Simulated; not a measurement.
# The hydrogen on a lattice site H_F in MgF2 (P4_2/mnm) at charge +1

One charge state (+1) of a hydrogen on a lattice site in MgF2 (P4_2/mnm), run in a cell of 72 host atoms with 1 F taken out and 1 H put in.

Method: plane-wave PAW DFT, PBEsol and r2SCAN; relaxation and single points of a defect supercell at fixed charge in a uniform background.

Report form: the programs' logs are mostly left out.

**1. The starting structure**

The cell holds 72 atoms: 24 Mg, 47 F and 1 H. Its edges and angles: a = 9.279 Å, b = 9.279 Å, c = 9.191 Å, α = 90.0°, β = 90.0°, γ = 90.0°. It derives from MgF2 (space group P4_2/mnm). Nearest the centre at fractional (0.402, 0.598, 0.500): H28 at 0.00 Å, Mg25 at 1.99 Å, Mg62 at 2.00 Å, Mg68 at 2.00 Å, F48 at 2.58 Å, F29 at 2.82 Å, F15 at 2.82 Å, F35 at 2.82 Å. The cell carries charge +1.

Screening for the image-charge correction: ε∞ = (2.03, 2.03, 2.06), ε0 = (5.73, 5.73, 4.84), from a response run on this crystal (DFPT, PBEsol) at that run's own cell.

The cell's shortest repeat is 9.2 Å.

The run is spin-polarised, with the moment locked to 1 μB.

**2. Geometry, PBEsol**

Random displacements of about 0.05 Å break the site symmetry at the start, so that the relaxation can reach a distorted minimum if there is one. Forces are taken at one point at (¼, ¼, ¼). The cell holds 1 electron fewer than the neutral one, with a uniform background that keeps it neutral on the whole. The electron count is odd, so at least one spin is unpaired; this run locks the moment at 1 μB.

File qp1_M1.relax/input.yaml:

```yaml
crystal:
  lattice:
    - [9.27873723, 0.0, 0.0]
    - [0.0, 9.27873723, 0.0]
    - [0.0, 0.0, 9.19092355]
  atoms:
    - { symbol: Mg, position: [0.25, 0.25, 0.16666667] }
    - { symbol: Mg, position: [0.0, 0.0, 0.0] }
    - { symbol: F, position: [0.34826869, 0.34826869, 0.0] }
    - { symbol: F, position: [0.40173131, 0.09826869, 0.16666667] }
    - { symbol: F, position: [0.15173131, 0.15173131, 0.0] }
    - { symbol: F, position: [0.09826869, 0.40173131, 0.16666667] }
    - { symbol: Mg, position: [0.25, 0.25, 0.5] }
    - { symbol: Mg, position: [0.0, 0.0, 0.33333333] }
    - { symbol: F, position: [0.34826869, 0.34826869, 0.33333333] }
    - { symbol: F, position: [0.40173131, 0.09826869, 0.5] }
    - { symbol: F, position: [0.15173131, 0.15173131, 0.33333333] }
    - { symbol: F, position: [0.09826869, 0.40173131, 0.5] }
    - { symbol: Mg, position: [0.25, 0.25, 0.83333333] }
    - { symbol: Mg, position: [0.0, 0.0, 0.66666667] }
    - { symbol: F, position: [0.34826869, 0.34826869, 0.66666667] }
    - { symbol: F, position: [0.40173131, 0.09826869, 0.83333333] }
    - { symbol: F, position: [0.15173131, 0.15173131, 0.66666667] }
    - { symbol: F, position: [0.09826869, 0.40173131, 0.83333333] }
    - { symbol: Mg, position: [0.25, 0.75, 0.16666667] }
    - { symbol: Mg, position: [0.0, 0.5, 0.0] }
    - { symbol: F, position: [0.34826869, 0.84826869, 0.0] }
    - { symbol: F, position: [0.40173131, 0.59826869, 0.16666667] }
    - { symbol: F, position: [0.15173131, 0.65173131, 0.0] }
    - { symbol: F, position: [0.09826869, 0.90173131, 0.16666667] }
    - { symbol: Mg, position: [0.25, 0.75, 0.5] }
    - { symbol: Mg, position: [0.0, 0.5, 0.33333333] }
    - { symbol: F, position: [0.34826869, 0.84826869, 0.33333333] }
    - { symbol: H, position: [0.40173131, 0.59826869, 0.5] }
    - { symbol: F, position: [0.15173131, 0.65173131, 0.33333333] }
    - { symbol: F, position: [0.09826869, 0.90173131, 0.5] }
    - { symbol: Mg, position: [0.25, 0.75, 0.83333333] }
    - { symbol: Mg, position: [0.0, 0.5, 0.66666667] }
    - { symbol: F, position: [0.34826869, 0.84826869, 0.66666667] }
    - { symbol: F, position: [0.40173131, 0.59826869, 0.83333333] }
    - { symbol: F, position: [0.15173131, 0.65173131, 0.66666667] }
    - { symbol: F, position: [0.09826869, 0.90173131, 0.83333333] }
    - { symbol: Mg, position: [0.75, 0.25, 0.16666667] }
    - { symbol: Mg, position: [0.5, 0.0, 0.0] }
    - { symbol: F, position: [0.84826869, 0.34826869, 0.0] }
    - { symbol: F, position: [0.90173131, 0.09826869, 0.16666667] }
    - { symbol: F, position: [0.65173131, 0.15173131, 0.0] }
    - { symbol: F, position: [0.59826869, 0.40173131, 0.16666667] }
    - { symbol: Mg, position: [0.75, 0.25, 0.5] }
    - { symbol: Mg, position: [0.5, 0.0, 0.33333333] }
    - { symbol: F, position: [0.84826869, 0.34826869, 0.33333333] }
    - { symbol: F, position: [0.90173131, 0.09826869, 0.5] }
    - { symbol: F, position: [0.65173131, 0.15173131, 0.33333333] }
    - { symbol: F, position: [0.59826869, 0.40173131, 0.5] }
    - { symbol: Mg, position: [0.75, 0.25, 0.83333333] }
    - { symbol: Mg, position: [0.5, 0.0, 0.66666667] }
    - { symbol: F, position: [0.84826869, 0.34826869, 0.66666667] }
    - { symbol: F, position: [0.90173131, 0.09826869, 0.83333333] }
    - { symbol: F, position: [0.65173131, 0.15173131, 0.66666667] }
    - { symbol: F, position: [0.59826869, 0.40173131, 0.83333333] }
    - { symbol: Mg, position: [0.75, 0.75, 0.16666667] }
    - { symbol: Mg, position: [0.5, 0.5, 0.0] }
    - { symbol: F, position: [0.84826869, 0.84826869, 0.0] }
    - { symbol: F, position: [0.90173131, 0.59826869, 0.16666667] }
    - { symbol: F, position: [0.65173131, 0.65173131, 0.0] }
    - { symbol: F, position: [0.59826869, 0.90173131, 0.16666667] }
    - { symbol: Mg, position: [0.75, 0.75, 0.5] }
    - { symbol: Mg, position: [0.5, 0.5, 0.33333333] }
    - { symbol: F, position: [0.84826869, 0.84826869, 0.33333333] }
    - { symbol: F, position: [0.90173131, 0.59826869, 0.5] }
    - { symbol: F, position: [0.65173131, 0.65173131, 0.33333333] }
    - { symbol: F, position: [0.59826869, 0.90173131, 0.5] }
    - { symbol: Mg, position: [0.75, 0.75, 0.83333333] }
    - { symbol: Mg, position: [0.5, 0.5, 0.66666667] }
    - { symbol: F, position: [0.84826869, 0.84826869, 0.66666667] }
    - { symbol: F, position: [0.90173131, 0.59826869, 0.83333333] }
    - { symbol: F, position: [0.65173131, 0.65173131, 0.66666667] }
    - { symbol: F, position: [0.59826869, 0.90173131, 0.83333333] }
  host:
    repeats: [2, 2, 3]
    atoms:
      - { symbol: Mg, position: [0.5, 0.5, 0.5] }
      - { symbol: Mg, position: [0.0, 0.0, 0.0] }
      - { symbol: F, position: [0.69653738, 0.69653738, 0.0] }
      - { symbol: F, position: [0.80346262, 0.19653738, 0.5] }
      - { symbol: F, position: [0.30346262, 0.30346262, 0.0] }
      - { symbol: F, position: [0.19653738, 0.80346262, 0.5] }
total_charge: 1
basis:
  ecutwfc: 420
  xc_grid: 2
hamiltonian:
  xc: pbesol
  pseudopotentials: { kind: paw, paw: { folder: soft_1 }, xc_functional: pbe }
kpoints:
  mp_grid: { grid: [1, 1, 1], shift: [0.25, 0.25, 0.25] }
magnetization:
  spin_polarized: true
  initial_magnetization: 1
  spin_locking: { lock_magnetization: hard }
scf:
  occupations: { method: fixed }
  max_iter: 60
output:
  forces: true
  charged_corrections:
    epsilon: [2.03, 2.03, 2.06]
    static_epsilon: [5.73, 5.73, 4.84]
    defect_position: [0.401731, 0.598269, 0.5]
relax:
  f_tol: 0.02
  max_steps: 80
  random_displacement: { amplitude: 0.05, seed: 6462 }
checkpoint:
  write: "../qp1_M1.relax.run"
  compress: false
  write_wavefunctions: true
  write_every: 100000
```

On the command line:

```console
> dft run input.yaml --threads 4 --pin off --max-ram 7536MiB --backend cpu --events-out ev --progress --plain --runs-dir out
```

Run time: 7 min. Hardware: 4 threads of Arm Neoverse N1, shared host; peak memory 3.1 GiB; 28 min of CPU time.

The steps of the relaxation:

```csv
step,energy less that of the first step (eV),largest force component (eV/Å)
1,0.0000,1.8780
2,-0.8915,1.4444
3,-1.6162,0.9014
4,-1.7792,0.1612
5,-1.8243,0.1230
6,-1.8559,0.0673
7,-1.8643,0.0418
8,-1.8664,0.0122
9,-1.8664,0.0122
```

The atoms that moved most (Å, from the sites as typed, ahead of the random displacement, the mean shift of all atoms taken out):

```csv
atom,dx,dy,dz,length
H28,-0.681,-0.566,0.003,0.886
Mg25,-0.141,0.190,0.000,0.237
Mg68,0.135,-0.108,0.134,0.219
Mg62,0.134,-0.108,-0.134,0.218
F30,-0.071,0.098,0.000,0.121
F54,0.054,-0.035,0.091,0.112
F42,0.054,-0.034,-0.091,0.111
F48,-0.059,0.086,0.000,0.104
```

The largest force component ends at 0.0122 eV/Å, within the tolerance of 0.02 eV/Å. The energy fell by 1.87 eV, counted from the randomly displaced start.

Neighbours of H28 at the end:

```csv
atom,distance (Å)
F15,2.279
F9,2.283
Mg25,2.332
F35,2.397
F29,2.400
Mg68,2.440
Mg62,2.444
F12,2.458
```

**3. Single point on the relaxed structure**

The relaxed structure is kept and the sampling changed to a 2×2×2 shifted mesh. This run also reports how far each state near the gap is spread, and the spin density at the nuclei.

The sampling is now a 2×2×2 shifted mesh.

File qp1_M1.point/input.yaml:

```yaml
crystal:
  checkpoint: "../qp1_M1.relax.run"
  host: checkpoint
total_charge: 1
basis:
  ecutwfc: 420
  xc_grid: 2
hamiltonian:
  xc: pbesol
  pseudopotentials: { kind: paw, paw: { folder: soft_1 }, xc_functional: pbe }
kpoints:
  mp_grid: { grid: [2, 2, 2], shift: [0.5, 0.5, 0.5] }
magnetization:
  spin_polarized: true
  initial_magnetization: 1
  spin_locking: { lock_magnetization: hard }
scf:
  occupations: { method: fermi_dirac, width: 0.01 }
  max_iter: 60
output:
  forces: true
  eigenvalues: true
  charged_corrections:
    epsilon: [2.03, 2.03, 2.06]
    static_epsilon: [5.73, 5.73, 4.84]
    defect_position: [0.401731, 0.598269, 0.5]
  eigenstates: { localisation: true }
  populations: true
  efg: {}
  band_densities: [{ bands: [v1, v1] }, { bands: [c1, c1] }]
  write_density: true
  write_potential: true
  volumetric_format: npy
checkpoint:
  read: "../qp1_M1.relax.run"
  write: "../qp1_M1.point.run"
  compress: false
  write_wavefunctions: false
  write_every: 100000
```

Wall time 4.5 min (4 threads); peak memory 5.2 GiB; 18 min of CPU time.

Under PBEsol at a 2×2×2 shifted mesh the largest force component on this structure is 0.01 eV/Å.

From eigenstates.tsv, first k-point; energies on the run's zero. The participation number counts the atoms that a state is spread over, of 72; bands count from 0.

```csv
spin,band,energy (eV),occupation,participation,largest share on,share
down,278,1.790,1.00,31.8,F59,0.07
down,279,1.817,1.00,27.6,F17,0.09
down,280,1.879,1.00,26.7,F46,0.09
down,281,1.887,1.00,20.1,F6,0.09
down,282,1.906,1.00,20.7,F41,0.08
down,283,2.081,1.00,36.2,F57,0.05
down,284,5.471,0.00,2.3,H28,0.66
down,285,9.726,0.00,69.1,H28,0.03
down,286,10.657,0.00,53.6,F48,0.05
down,287,10.749,0.00,52.0,F22,0.04
down,288,11.123,0.00,49.1,H28,0.05
up,279,1.815,1.00,27.0,F17,0.10
up,280,1.876,1.00,25.7,F46,0.09
up,281,1.885,1.00,20.2,F39,0.09
up,282,1.904,1.00,20.6,F41,0.08
up,283,2.075,1.00,35.6,F57,0.05
up,284,2.679,1.00,3.2,H28,0.53
up,285,9.624,0.00,64.7,H28,0.04
up,286,10.525,0.00,29.5,H28,0.11
up,287,10.638,0.00,46.0,H28,0.06
up,288,10.908,0.00,39.3,H28,0.08
up,289,11.365,0.00,43.9,H28,0.07
```

Under PBEsol at the first k-point of a 2×2×2 shifted mesh, the highest filled state is spin up, spread over 3 of 72 atoms, and the lowest empty one, 2.79 eV above it, is spin down, spread over 2 of 72 atoms.

Valence electrons by atom (Löwdin), nearest atoms first, with the excess over far atoms of the same element, which can also hold differences between inequivalent host sites (the log counts sites from 0):

```csv
atom,distance from the centre (Å),electrons,excess
H28,0.89,1.031,-
Mg68,2.21,8.344,0.002
Mg62,2.22,8.344,0.002
Mg25,2.23,8.345,0.003
F48,2.48,7.766,-0.009
F35,2.74,7.760,-0.015
F29,2.74,7.760,-0.014
F33,2.74,7.772,-0.002
```

The largest moments in the atoms' spheres: H28 0.65, F15 0.03, F9 0.03, F35 0.03, F29 0.03, F48 0.01 μB.

Contact couplings A = (2/3) μ0 ge μB gN μN ρs / (2S h), for each element's most abundant magnetic isotope:

```csv
atom,isotope,distance from the centre (Å),contact spin density (e/Å³),A (MHz)
H28,1H,0.89,1.89,1251.9
F15,19F,2.76,0.208,129.7
F9,19F,2.76,0.205,128.1
F35,19F,2.74,0.144,89.7
F29,19F,2.74,0.143,88.9
F48,19F,2.48,0.0766,47.7
F12,19F,3.34,0.0415,25.9
F33,19F,2.74,0.0138,8.6
F27,19F,2.74,0.0136,8.5
F71,19F,2.77,0.00896,5.6
```

Spin density in the ab plane at fractional z = 0.500, through the centre, with atoms of Mg and F and H within 0.45 Å of it.

Ten even steps from '_' (-0.01 × 1e-1 e/Å³) to '@' (8.15 × 1e-1 e/Å³), each cell a mean:
```
____________________________________________________
____________________________________________________
____________________________________________________
____________________________________________________
____________________________________________________
____________________________________________________
____________________________________________________
____________________________________________________
________________....________________________________
______________..----..______________________________
______________--@@%%::______________________________
______________::##**::______________________________
________________....________________________________
____________________________________________________
____________________________________________________
____________________________________________________
____________________________________________________
____________________________________________________
____________________________________________________
____________________________________________________
____________________________________________________
____________________________________________________
____________________________________________________
____________________________________________________
```
Columns run along a (9.3 Å), rows up along b (9.3 Å). Atoms in or near the plane, at fractional coordinates: Mg at (0.25, 0.25), F at (0.40, 0.10), F at (0.10, 0.40), Mg at (0.23, 0.77), H at (0.33, 0.54), F at (0.09, 0.91), Mg at (0.75, 0.25), F at (0.90, 0.10), F at (0.59, 0.41), Mg at (0.75, 0.75), F at (0.90, 0.60), F at (0.60, 0.90).

Electrostatic potential energy in the ab plane at fractional z = 0.500, through the centre, with atoms of Mg and F and H within 0.45 Å of it. With pseudopotentials it is smooth inside the atoms' cores, unlike the true potential.

Ten even steps from '_' (-58 eV) to '@' (11 eV), each cell a mean:
```
@@**++**@@@@@@@@@@@@@@@@@@@@%%****@@@@@@@@@@@@@@@@@@
%%--::--##@@@@@@@@@@@@@@@@@@++::--**@@@@@@@@@@@@@@@@
%%==::--##%%%%@@@@@@@@@@@@@@++::::**@@@@@@@@@@@@@@@@
@@%%**##%%**++**%%@@@@@@@@@@%%****%%%%####%%@@@@@@@@
@@@@@@%%**____..**@@@@@@@@@@@@@@@@%%==..::**%%@@@@@@
@@@@@@%%++______**%%@@@@@@@@@@@@@@##..____==%%@@@@@@
@@@@@@%%##--..==##%%@@@@@@@@@@@@@@##--____++%%@@@@@@
@@@@@@@@%%####%%%%@@@@@@@@@@@@@@@@%%##++**%%%%##%%@@
@@@@@@@@@@@@@@@@@@@@@@@@@@@@@@@@@@@@@@%%%%%%++--==##
@@@@@@@@@@@@@@@@%%%%@@@@@@@@@@@@@@@@@@@@@@%%==::::**
@@@@@@@@@@@@@@##==++%%@@@@@@@@@@@@@@@@@@@@@@**==++%%
@@@@@@@@@@@@@@%%++**@@@@@@@@@@@@@@@@@@@@@@@@@@@@@@@@
@@%%**##@@@@@@@@@@@@@@@@@@@@##++**@@@@@@@@@@@@@@@@@@
@@++::--**@@@@@@@@@@@@@@@@%%==::--##@@@@@@@@@@@@@@@@
@@++::::**@@@@@@@@@@@@@@@@%%==::--##@@@@@@@@@@@@@@@@
@@%%++**%%%%##%%%%@@@@@@@@@@%%**##%%%%####%%@@@@@@@@
@@@@@@@@%%==::--**%%@@@@@@@@@@@@@@%%==..::**%%@@@@@@
@@@@@@@@##..____==%%@@@@@@@@@@@@@@**..____==%%@@@@@@
@@@@@@@@##::____++%%@@@@@@@@@@@@@@##::____++%%@@@@@@
@@@@@@@@%%**==++%%%%%%%%@@@@@@@@@@%%##++**%%%%##%%@@
@@@@@@@@@@@@%%%%%%++--==%%@@@@@@@@@@@@%%@@%%==--==%%
@@@@@@@@@@@@@@@@%%==::--##@@@@@@@@@@@@@@@@%%==::--##
@@@@@@@@@@@@@@@@@@**==++%%@@@@@@@@@@@@@@@@@@**==++%%
@@@@@@@@@@@@@@@@@@@@@@@@@@@@@@@@@@@@@@@@@@@@@@@@@@@@
```
Columns run along a (9.3 Å; values clipped at the 3rd and 97th percentile), rows up along b (9.3 Å). Atoms in or near the plane, at fractional coordinates: Mg at (0.25, 0.25), F at (0.40, 0.10), F at (0.10, 0.40), Mg at (0.23, 0.77), H at (0.33, 0.54), F at (0.09, 0.91), Mg at (0.75, 0.25), F at (0.90, 0.10), F at (0.59, 0.41), Mg at (0.75, 0.75), F at (0.90, 0.60), F at (0.60, 0.90).

Valence density in the ab plane at fractional z = 0.500, through the centre, with atoms of Mg and F and H within 0.45 Å of it. It is the smooth field of the valence electrons, not physical close to the nuclei.

Ten steps, logarithmic in the rise over the least value, from '0' (0 e/Å³) to '9' (23 e/Å³), each cell a mean:
```
24552000000001354210000000
36874100000002587520000001
36774100000002587520000000
13442332000001355311100000
01113796200000112147620000
00003897200000000179940000
00001575100000000158831110
00000110000000000013313432
10000000000000000000025764
10000001110000000000036874
10000001331000000000024663
11110001221000121100002221
13542100110002455200000000
25774100000013687410000000
26875100000003687410000000
13553111000001354211100000
01221465200000111147620000
00001798400000000279940000
00001698411000000168831110
00000243223310000013223431
10000001257631000000136763
10000001368741000000137874
10000000256631000000024653
11210000123211111000001221
```
Columns run along a (9.3 Å), rows up along b (9.3 Å). Atoms in or near the plane, at fractional coordinates: Mg at (0.25, 0.25), F at (0.40, 0.10), F at (0.10, 0.40), Mg at (0.23, 0.77), H at (0.33, 0.54), F at (0.09, 0.91), Mg at (0.75, 0.25), F at (0.90, 0.10), F at (0.59, 0.41), Mg at (0.75, 0.75), F at (0.90, 0.60), F at (0.60, 0.90).

(Part 1 of 2 ends here.)

[Logs are printed without paths, hosts, clocks, repeated set-up lines and the standing remarks that a program may print on its own settings, such as how far it seeks lower states.]

[Hosts, paths, dates, database ids (printed as entryN), source tags and the programs' standing remarks are cut or masked in the printed files.]

[A defect's name tells the site on which it was built; relaxed atoms can leave that site.]

[For some hosts the program warned that the k-mesh of the response run may be too coarse for force constants and the static dielectric constant; such warnings are not shown here.]
